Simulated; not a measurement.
## A frame of glassy nearly rigid carbon from 4800 K (160 atoms) under strain

Aim: relax a frame of glassy nearly rigid carbon from 4800 K (160 atoms), then change its volume and shape to read moduli from the stress.

Calculated with an electronic-structure code; Kohn-Sham DFT, PBE, PAW (set soft_2), plane waves.

### 1. The starting structure

The cell holds 160 atoms: 160 C. Its edges and angles: a = 12.112 Å, b = 12.112 Å, c = 12.112 Å, α = 90.0°, β = 90.0°, γ = 90.0°. 160 atoms (160 C) placed at random at 1.8 g/cm³, melted at 5500 K for 10 ps at fixed volume with the LCBOP (Los and Fasolino, Phys. Rev. B 68, 024107 (2003)). Snapshot at the end of a hold of 5 ps at 4800 K and fixed volume.

Limits known from the start: The network of bonds at the start is that of the classical potential that made the cell, and needn't be the one that DFT or experiment would give. The Brillouin zone is sampled at Γ only.

### 2. Single point at the start

A single point comes first, to see the forces before anything moves.

input.yaml reads:

```yaml
crystal:
  lattice:
    - [12.1119, 0.0, 0.0]
    - [0.0, 12.1119, 0.0]
    - [0.0, 0.0, 12.1119]
  atoms:
    - { symbol: C, position: [0.66216, 0.90769, 0.44733] }
    - { symbol: C, position: [0.84477, 0.67444, 0.82657] }
    - { symbol: C, position: [0.41799, 0.32402, 0.02276] }
    - { symbol: C, position: [0.16798, 0.26306, 0.40866] }
    - { symbol: C, position: [0.94095, 0.76162, 0.17236] }
    - { symbol: C, position: [0.76863, 0.05854, 0.54924] }
    - { symbol: C, position: [0.85538, 0.12709, 0.28226] }
    - { symbol: C, position: [0.50879, 0.41389, 0.68543] }
    - { symbol: C, position: [0.81343, 0.17356, 0.86636] }
    - { symbol: C, position: [0.07187, 0.32848, 0.26456] }
    - { symbol: C, position: [0.76629, 0.77109, 0.82799] }
    - { symbol: C, position: [0.7851, 0.92926, 0.28142] }
    - { symbol: C, position: [0.0452, 0.24659, 0.89547] }
    - { symbol: C, position: [0.23593, 0.99515, 0.51288] }
    - { symbol: C, position: [0.1992, 0.56142, 0.22644] }
    - { symbol: C, position: [0.57772, 0.13899, 0.16578] }
    - { symbol: C, position: [0.26362, 0.53731, 0.94062] }
    - { symbol: C, position: [0.27537, 0.30955, 0.90077] }
    - { symbol: C, position: [0.36373, 0.05972, 0.02403] }
    - { symbol: C, position: [0.28972, 0.99796, 0.83056] }
    - { symbol: C, position: [0.13541, 0.58853, 0.5587] }
    - { symbol: C, position: [0.07563, 0.36226, 0.37948] }
    - { symbol: C, position: [0.94644, 0.59341, 0.5414] }
    - { symbol: C, position: [0.07037, 0.80062, 0.35549] }
    - { symbol: C, position: [0.81742, 0.84371, 0.05137] }
    - { symbol: C, position: [0.99112, 0.37252, 0.91506] }
    - { symbol: C, position: [0.23079, 0.27769, 0.51178] }
    - { symbol: C, position: [0.53064, 0.9373, 0.9945] }
    - { symbol: C, position: [0.82102, 0.22611, 0.66236] }
    - { symbol: C, position: [0.4358, 0.96677, 0.04586] }
    - { symbol: C, position: [0.57815, 0.41059, 0.48465] }
    - { symbol: C, position: [0.35854, 0.14942, 0.35472] }
    [... 122 atom lines left out ...]
    - { symbol: C, position: [0.59145, 0.4366, 0.95736] }
    - { symbol: C, position: [0.28139, 0.85202, 0.36153] }
    - { symbol: C, position: [0.18131, 0.24075, 0.86805] }
    - { symbol: C, position: [0.68055, 0.77306, 0.90882] }
    - { symbol: C, position: [0.51595, 0.80821, 0.66395] }
    - { symbol: C, position: [0.66785, 0.57015, 0.71215] }
kpoints:
  mp_grid: { grid: [1, 1, 1] }
hamiltonian:
  xc: pbe
scf:
  occupations: { method: fermi_dirac, width: 0.05 }
output:
  forces: true
```

Command:

```console
> dft run input.yaml --threads 4 --pin off --max-ram 8192MiB --backend cpu --events-out ev --progress --plain --runs-dir out
```

Numbers of over 12 decimals in the logs are rounded to 6 here.

The program printed:

```text
[...]
Pseudopotentials: kind: paw
Pseudopotential: C, paw, valence charge 4, recommended cutoff 420 eV (normal), C.paw
[... 5 lines on functional and potentials left out ...]
Crystal: 160 atoms, lattice volume = 1776.793 Å³
Basis set: ecut = 420 eV, 34697 PW (Γ), exchange–correlation on 162×162×162 points (8 copies of the dense FFT grid, shifted against one another)
Bands: 480, of which v1, the nominal top of the filled ones, is band 320 counted from 1 (319 counted from 0)
Symmetry: 1 space group operations
Space group: P1 (ITA 1), of the structure as read, at distance tolerance 1.2e-4 Å
k-points: 1
[... 3 lines on functional and potentials left out ...]
Initial density: superposition of atomic densities (neutral atoms: chi_scale 0, normalization atom), corrected by the library's trained network
Initial wavefunctions: pseudopotential atomic-orbital guess
[...]
SCF iter   1: F=—  HF=-39898.243153 eV  |F-HF|=—  |Δ(HF+E_count)|=         —  Δρ=1.67e-2  dr2=9.73e0  ethr=1.77e-3  ⟨swp⟩=5.0  Hψ=1907  notcnv=0  defer=116
preconditioner: auto → LDOS  [metal: Δε(μ)=0.047 eV  Ē_g=12.341 eV  σ=0.050 eV  W_gap=0.23  n_scr=364 (ndim 8)  ℏωp=22.3 eV  f_vac=0.126  D(μ)=40.62/eV (n_scr^D=250)  β→1.0]
[...]
SCF iter  12: F=—  HF=-39897.098641 eV  |F-HF|=—  |Δ(HF+E_count)|=   6.77e-8  Δρ=3.02e-6  dr2=2.53e-7  ethr=1.57e-10  ⟨swp⟩=2.0  Hψ=488  notcnv=0  defer=119
SCF iter  13: F=-39897.098641 eV  HF=-39897.098641 eV  |F-HF|=5.93e-8  |Δ(HF+E_count)|=   1.88e-8  Δρ=1.61e-6  dr2=7.71e-8  ethr=1.56e-11  ⟨swp⟩=3.0  Hψ=1118  notcnv=0
SCF 1 converged in 13 iterations: F = -39897.098641 eV  dr2 = 7.71e-8
[...]
SCF converged after 13 iterations
Free energy (F): -39897.098641 eV
Harris-Foulkes:  -39897.098641 eV  (|F-HF|=5.93e-8)
Internal energy: -39896.724839 eV  (E = F + TS)
E sigma→0 (E₀):  -39896.911740 eV
Entropy (-TS):   -0.373802 eV (-2.336 meV/atom)
Fermi energy:    4.344010 eV
--- Per-component energies (eV) ---
[...]
Σ components = -39897.098641   (vs F -39897.098641, Δ=0.00e0)
--- Forces (eV/Å), atoms counted from 1 ---
  atom   1  C     -3.71751723    -3.62359371     2.97782395
  atom   2  C      0.52160532    -3.09101599    -2.19202731
  atom   3  C      0.89770455    -3.20838027     4.10394433
  atom   4  C      3.01792823    -0.03795715     1.90686910
[...]
atom 160  C      4.06725437     1.87007053     4.11206362
  max |Σ_I F_I| component: 1.44e-4 eV/Å
```

Elapsed: 13 s, on 4 threads of Intel Xeon 6975P-C (Granite Rapids), shared host; peak memory 2.5 GiB.

The r.m.s. force at the start is 3.2 eV/Å.

### 3. Cell and atoms relaxed

The cell is relaxed with the atoms, since the starting lattice needn't suit this functional.

input.yaml reads:

```yaml
crystal:
  lattice:
    - [12.1119, 0.0, 0.0]
    - [0.0, 12.1119, 0.0]
    - [0.0, 0.0, 12.1119]
  atoms:
    [... the 160 atom lines of step 2 ...]
kpoints:
  mp_grid: { grid: [1, 1, 1] }
hamiltonian:
  xc: pbe
scf:
  occupations: { method: fermi_dirac, width: 0.05 }
output:
  forces: true
relax:
  f_tol: 0.05
  max_steps: 150
  cell: {}
```

The program printed:

```text
[...]
Crystal: 160 atoms, lattice volume = 1776.793 Å³
Basis set: ecut = 420 eV, 34697 PW (Γ), exchange–correlation on 162×162×162 points (8 copies of the dense FFT grid, shifted against one another)
Bands: 480, of which v1, the nominal top of the filled ones, is band 320 counted from 1 (319 counted from 0)
Symmetry: 1 space group operations
[...]
k-points: 1
[...]
SCF iter   1: F=—  HF=-39898.243153 eV  |F-HF|=—  |Δ(HF+E_count)|=         —  Δρ=1.67e-2  dr2=9.73e0  ethr=1.77e-3  ⟨swp⟩=5.0  Hψ=1907  notcnv=0  defer=116
[...]
SCF iter  12: F=—  HF=-39897.098641 eV  |F-HF|=—  |Δ(HF+E_count)|=   6.77e-8  Δρ=3.01e-6  dr2=2.53e-7  ethr=1.57e-10  ⟨swp⟩=2.0  Hψ=488  notcnv=0  defer=119
SCF iter  13: F=-39897.098641 eV  HF=-39897.098641 eV  |F-HF|=5.93e-8  |Δ(HF+E_count)|=   1.88e-8  Δρ=1.61e-6  dr2=7.70e-8  ethr=1.56e-11  ⟨swp⟩=3.0  Hψ=1118  notcnv=0
SCF 1 converged in 13 iterations: F = -39897.098641 eV  dr2 = 7.70e-8
[...]
relax step   1: F+E_penalty+E_count = -39897.09864055 eV  Δ(F+E_penalty+E_count) = +0.000e0 eV  max|allowed force component| = 1.643e1 eV/Å  Δτ_max = 0.0000 Å  P = -11.644 GPa  Ω = 1776.793 Å³  (13 SCF iters, dr2 threshold 1.00e-7 eV, accepted)
[... from here on, the SCF cycles and remarks between the steps are left out ...]
relax step   2: F+E_penalty+E_count = -39947.30693711 eV  Δ(F+E_penalty+E_count) = -5.021e1 eV  max|allowed force component| = 8.723e0 eV/Å  Δτ_max = 0.1901 Å  P = -9.722 GPa  Ω = 1722.595 Å³  energy of the carried Pulay correction = +1.610e-1 eV  (9 SCF iters, dr2 threshold 1.60e-5 eV, accepted)
relax step   3: F+E_penalty+E_count = -39980.29279010 eV  Δ(F+E_penalty+E_count) = -3.299e1 eV  max|allowed force component| = 4.363e0 eV/Å  Δτ_max = 0.1950 Å  P = +2.444 GPa  Ω = 1617.404 Å³  energy of the carried Pulay correction = +4.883e-1 eV  (10 SCF iters, dr2 threshold 1.60e-5 eV, accepted)
relax step   4: F+E_penalty+E_count = -39989.16946864 eV  Δ(F+E_penalty+E_count) = -8.877e0 eV  max|allowed force component| = 1.996e0 eV/Å  Δτ_max = 0.1999 Å  P = -0.354 GPa  Ω = 1638.566 Å³  energy of the carried Pulay correction = +4.208e-1 eV  (9 SCF iters, dr2 threshold 1.60e-5 eV, accepted)
relax step   5: F+E_penalty+E_count = -39993.79274451 eV  Δ(F+E_penalty+E_count) = -4.623e0 eV  max|allowed force component| = 1.776e0 eV/Å  Δτ_max = 0.1949 Å  P = -0.686 GPa  Ω = 1643.728 Å³  energy of the carried Pulay correction = +4.045e-1 eV  (8 SCF iters, dr2 threshold 1.60e-5 eV, accepted)
relax step   6: F+E_penalty+E_count = -39996.34065092 eV  Δ(F+E_penalty+E_count) = -2.548e0 eV  max|allowed force component| = 1.580e0 eV/Å  Δτ_max = 0.1951 Å  P = -0.505 GPa  Ω = 1642.223 Å³  energy of the carried Pulay correction = +4.093e-1 eV  (8 SCF iters, dr2 threshold 1.60e-5 eV, accepted)
relax step   7: F+E_penalty+E_count = -39998.76940078 eV  Δ(F+E_penalty+E_count) = -2.429e0 eV  max|allowed force component| = 2.261e0 eV/Å  Δτ_max = 0.1936 Å  P = -0.235 GPa  Ω = 1635.652 Å³  energy of the carried Pulay correction = +4.301e-1 eV  (9 SCF iters, dr2 threshold 1.60e-5 eV, accepted)
relax step   8: F+E_penalty+E_count = -39999.68458051 eV  Δ(F+E_penalty+E_count) = -9.152e-1 eV  max|allowed force component| = 5.095e0 eV/Å  Δτ_max = 0.1947 Å  P = +0.333 GPa  Ω = 1625.847 Å³  energy of the carried Pulay correction = +4.613e-1 eV  (8 SCF iters, dr2 threshold 1.60e-5 eV, accepted)
relax step   9: F+E_penalty+E_count = -40000.87849488 eV  Δ(F+E_penalty+E_count) = -1.194e0 eV  max|allowed force component| = 2.018e0 eV/Å  Δτ_max = 0.1385 Å  P = +0.910 GPa  Ω = 1625.899 Å³  energy of the carried Pulay correction = +4.611e-1 eV  (7 SCF iters, dr2 threshold 1.60e-5 eV, accepted)
relax step  10: F+E_penalty+E_count = -40001.62490854 eV  Δ(F+E_penalty+E_count) = -7.464e-1 eV  max|allowed force component| = 1.647e0 eV/Å  Δτ_max = 0.2000 Å  P = +0.019 GPa  Ω = 1628.641 Å³  energy of the carried Pulay correction = +4.524e-1 eV  (8 SCF iters, dr2 threshold 1.60e-5 eV, accepted)
relax step  11: F+E_penalty+E_count = -40001.98868696 eV  Δ(F+E_penalty+E_count) = -3.638e-1 eV  max|allowed force component| = 1.144e0 eV/Å  Δτ_max = 0.1337 Å  P = -0.366 GPa  Ω = 1629.050 Å³  energy of the carried Pulay correction = +4.511e-1 eV  (8 SCF iters, dr2 threshold 1.60e-5 eV, accepted)
relax step  12: F+E_penalty+E_count = -40002.30732245 eV  Δ(F+E_penalty+E_count) = -3.186e-1 eV  max|allowed force component| = 1.078e0 eV/Å  Δτ_max = 0.1081 Å  P = -0.347 GPa  Ω = 1625.933 Å³  energy of the carried Pulay correction = +4.610e-1 eV  (7 SCF iters, dr2 threshold 1.60e-5 eV, accepted)
relax step  13: F+E_penalty+E_count = -40002.72649298 eV  Δ(F+E_penalty+E_count) = -4.192e-1 eV  max|allowed force component| = 1.583e0 eV/Å  Δτ_max = 0.1366 Å  P = -0.170 GPa  Ω = 1620.502 Å³  energy of the carried Pulay correction = +4.784e-1 eV  (8 SCF iters, dr2 threshold 1.60e-5 eV, accepted)
[...]
relax step  45: F+E_penalty+E_count = -40013.10790814 eV  Δ(F+E_penalty+E_count) = -3.064e-1 eV  max|allowed force component| = 1.653e0 eV/Å  Δτ_max = 0.0948 Å  P = +0.075 GPa  Ω = 1578.349 Å³  energy of the carried Pulay correction = +6.150e-1 eV  (15 SCF iters, accepted)
[...]
relax step  47: F+E_penalty+E_count = -40013.20541356 eV  Δ(F+E_penalty+E_count) = +6.174e-2 eV  max|allowed force component| = 2.931e0 eV/Å  Δτ_max = 0.1436 Å  P = +0.569 GPa  Ω = 1574.665 Å³  energy of the carried Pulay correction = +6.271e-1 eV  (8 SCF iters, dr2 threshold 1.60e-5 eV, rejected (line search))
relax step  48: F+E_penalty+E_count = -40013.42580358 eV  Δ(F+E_penalty+E_count) = -1.587e-1 eV  max|allowed force component| = 5.616e-1 eV/Å  Δτ_max = 0.0700 Å  P = -0.041 GPa  Ω = 1576.610 Å³  energy of the carried Pulay correction = +6.208e-1 eV  (14 SCF iters, accepted)
[...]
relax step  55: F+E_penalty+E_count = -40011.74182290 eV  Δ(F+E_penalty+E_count) = +2.628e0 eV  max|allowed force component| = 2.173e1 eV/Å  Δτ_max = 0.1731 Å  P = +2.762 GPa  Ω = 1554.659 Å³  energy of the carried Pulay correction = +6.934e-1 eV  (10 SCF iters, dr2 threshold 1.60e-5 eV, rejected (line search))
relax step  56: F+E_penalty+E_count = -40014.45816248 eV  Δ(F+E_penalty+E_count) = -8.831e-2 eV  max|allowed force component| = 1.303e0 eV/Å  Δτ_max = 0.0833 Å  P = +0.218 GPa  Ω = 1565.811 Å³  energy of the carried Pulay correction = +6.564e-1 eV  (16 SCF iters, accepted)
[...]
relax step  68: F+E_penalty+E_count = -40015.33150726 eV  Δ(F+E_penalty+E_count) = -3.887e-2 eV  max|allowed force component| = 6.389e-1 eV/Å  Δτ_max = 0.0543 Å  P = +0.040 GPa  Ω = 1563.526 Å³  energy of the carried Pulay correction = +6.639e-1 eV  (6 SCF iters, dr2 threshold 1.60e-5 eV, accepted)
relax step  69: F+E_penalty+E_count = -40015.35863931 eV  Δ(F+E_penalty+E_count) = -2.713e-2 eV  max|allowed force component| = 2.673e-1 eV/Å  Δτ_max = 0.0219 Å  P = +0.032 GPa  Ω = 1563.260 Å³  energy of the carried Pulay correction = +6.648e-1 eV  (6 SCF iters, dr2 threshold 1.60e-5 eV, accepted)
relax step  70: F+E_penalty+E_count = -40015.36855073 eV  Δ(F+E_penalty+E_count) = -9.911e-3 eV  max|allowed force component| = 1.059e-1 eV/Å  Δτ_max = 0.0207 Å  P = -0.032 GPa  Ω = 1563.395 Å³  energy of the carried Pulay correction = +6.644e-1 eV  (7 SCF iters, dr2 threshold 4.46e-6 eV, accepted)
relax step  71: F+E_penalty+E_count = -40015.37228329 eV  Δ(F+E_penalty+E_count) = -3.733e-3 eV  max|allowed force component| = 1.210e-1 eV/Å  Δτ_max = 0.0108 Å  P = -0.005 GPa  Ω = 1563.165 Å³  energy of the carried Pulay correction = +6.651e-1 eV  (9 SCF iters, dr2 threshold 7.01e-7 eV, accepted)
relax step  72: F+E_penalty+E_count = -40015.37412549 eV  Δ(F+E_penalty+E_count) = -1.842e-3 eV  max|allowed force component| = 7.094e-2 eV/Å  Δτ_max = 0.0079 Å  P = +0.007 GPa  Ω = 1563.152 Å³  energy of the carried Pulay correction = +6.652e-1 eV  (8 SCF iters, dr2 threshold 9.15e-7 eV, accepted)
relax step  73: F+E_penalty+E_count = -40015.37454542 eV  Δ(F+E_penalty+E_count) = -4.199e-4 eV  max|allowed force component| = 4.212e-2 eV/Å  Δτ_max = 0.0068 Å  P = +0.002 GPa  Ω = 1563.281 Å³  energy of the carried Pulay correction = +6.647e-1 eV  (9 SCF iters, dr2 threshold 3.15e-7 eV, accepted)
relax step  74: F+E_penalty+E_count = -40015.01885870 eV  Δ(F+E_penalty+E_count) = +3.557e-1 eV  max|allowed force component| = 4.440e-2 eV/Å  Δτ_max = 0.0000 Å  P = -0.394 GPa  Ω = 1563.281 Å³  stress off target by 4.49e-1 GPa  SCF on the basis re-selected at this cell (its energy is not comparable with the rows above)  (8 SCF iters)
relax step  75: F+E_penalty+E_count = -40015.04142616 eV  Δ(F+E_penalty+E_count) = -2.257e-2 eV  max|allowed force component| = 4.401e-2 eV/Å  Δτ_max = 0.0087 Å  P = +0.314 GPa  Ω = 1556.931 Å³  energy of the carried Pulay correction = +2.033e-2 eV  (8 SCF iters, dr2 threshold 5.05e-7 eV, accepted)
relax step  76: F+E_penalty+E_count = -40015.03640036 eV  Δ(F+E_penalty+E_count) = +5.026e-3 eV  max|allowed force component| = 1.666e-2 eV/Å  Δτ_max = 0.0045 Å  P = +0.015 GPa  Ω = 1559.377 Å³  energy of the carried Pulay correction = +1.252e-2 eV  (8 SCF iters, dr2 threshold 3.02e-7 eV, accepted)
relax step  77: F+E_penalty+E_count = -40015.02137782 eV  Δ(F+E_penalty+E_count) = +1.502e-2 eV  max|allowed force component| = 1.646e-2 eV/Å  Δτ_max = 0.0000 Å  P = +0.007 GPa  Ω = 1559.377 Å³  stress off target by 1.20e-2 GPa  SCF on the basis re-selected at this cell (its energy is not comparable with the rows above)  (8 SCF iters)
[...]
SCF converged after 8 iterations
Free energy (F): -40015.021378 eV
[...]
Internal energy: -40014.877606 eV  (E = F + TS)
E sigma→0 (E₀):  -40014.949492 eV
Entropy (-TS):   -0.143771 eV (-0.899 meV/atom)
Fermi energy:    5.771995 eV
[...]
Σ components = -40015.021378   (vs F -40015.021378, Δ=0.00e0)
--- Forces (eV/Å), atoms counted from 1 ---
  atom   1  C     -0.00169648     0.00357390     0.00351120
  atom   2  C      0.00258749     0.00006781    -0.00021900
  atom   3  C      0.00076458     0.00589166    -0.00320993
  atom   4  C     -0.00057399     0.00263211    -0.00042120
[...]
atom 160  C     -0.00069740     0.00029827    -0.00064286
  max |Σ_I F_I| component: 1.09e-5 eV/Å
--- Stress (GPa, compression-positive) ---
        0.003579       0.001063       0.003719
        0.001063       0.009880       0.001392
        0.003719       0.001393       0.008552
  P = ⅓ Tr σ = 0.0073 GPa (0.073 kbar)
--- Relaxed structure (75 steps of the walk, 70 accepted, 2 SCFs on fresh bases) ---
  F+E_penalty+E_count = -40015.02137782 eV   max|allowed force component| = 1.646e-2 eV/Å   (the final SCF, on the basis selected at the relaxed cell)
  cell:  # Å, volume = 1559.3768 Å³
    - [11.436238, -0.129944, -0.058729]
    - [-0.129944, 11.742725, -0.123519]
    - [-0.058729, -0.123519, 11.614859]
  atoms:
    - { symbol: C, position: [0.639301, 0.896763, 0.493908] }
    - { symbol: C, position: [0.869204, 0.645835, 0.779047] }
    - { symbol: C, position: [0.395418, 0.310428, 0.057765] }
    - { symbol: C, position: [0.188665, 0.271306, 0.339200] }
[...]
- { symbol: C, position: [0.676686, 0.568337, 0.737148] }
```

Run time: 13 min. Hardware: 4 threads; peak memory 2.6 GiB.

The relaxation converged after 75 steps, with a largest force component of 0.016 eV/Å.

(Part 1 of 4 ends here.)

[Logs are printed without paths, hosts, clocks, repeated set-up lines and the standing remarks that a program may print on its own settings, such as how far it seeks lower states.]

[Hosts, paths, dates, database ids (printed as entryN), source tags and the programs' standing remarks are cut or masked in the printed files.]
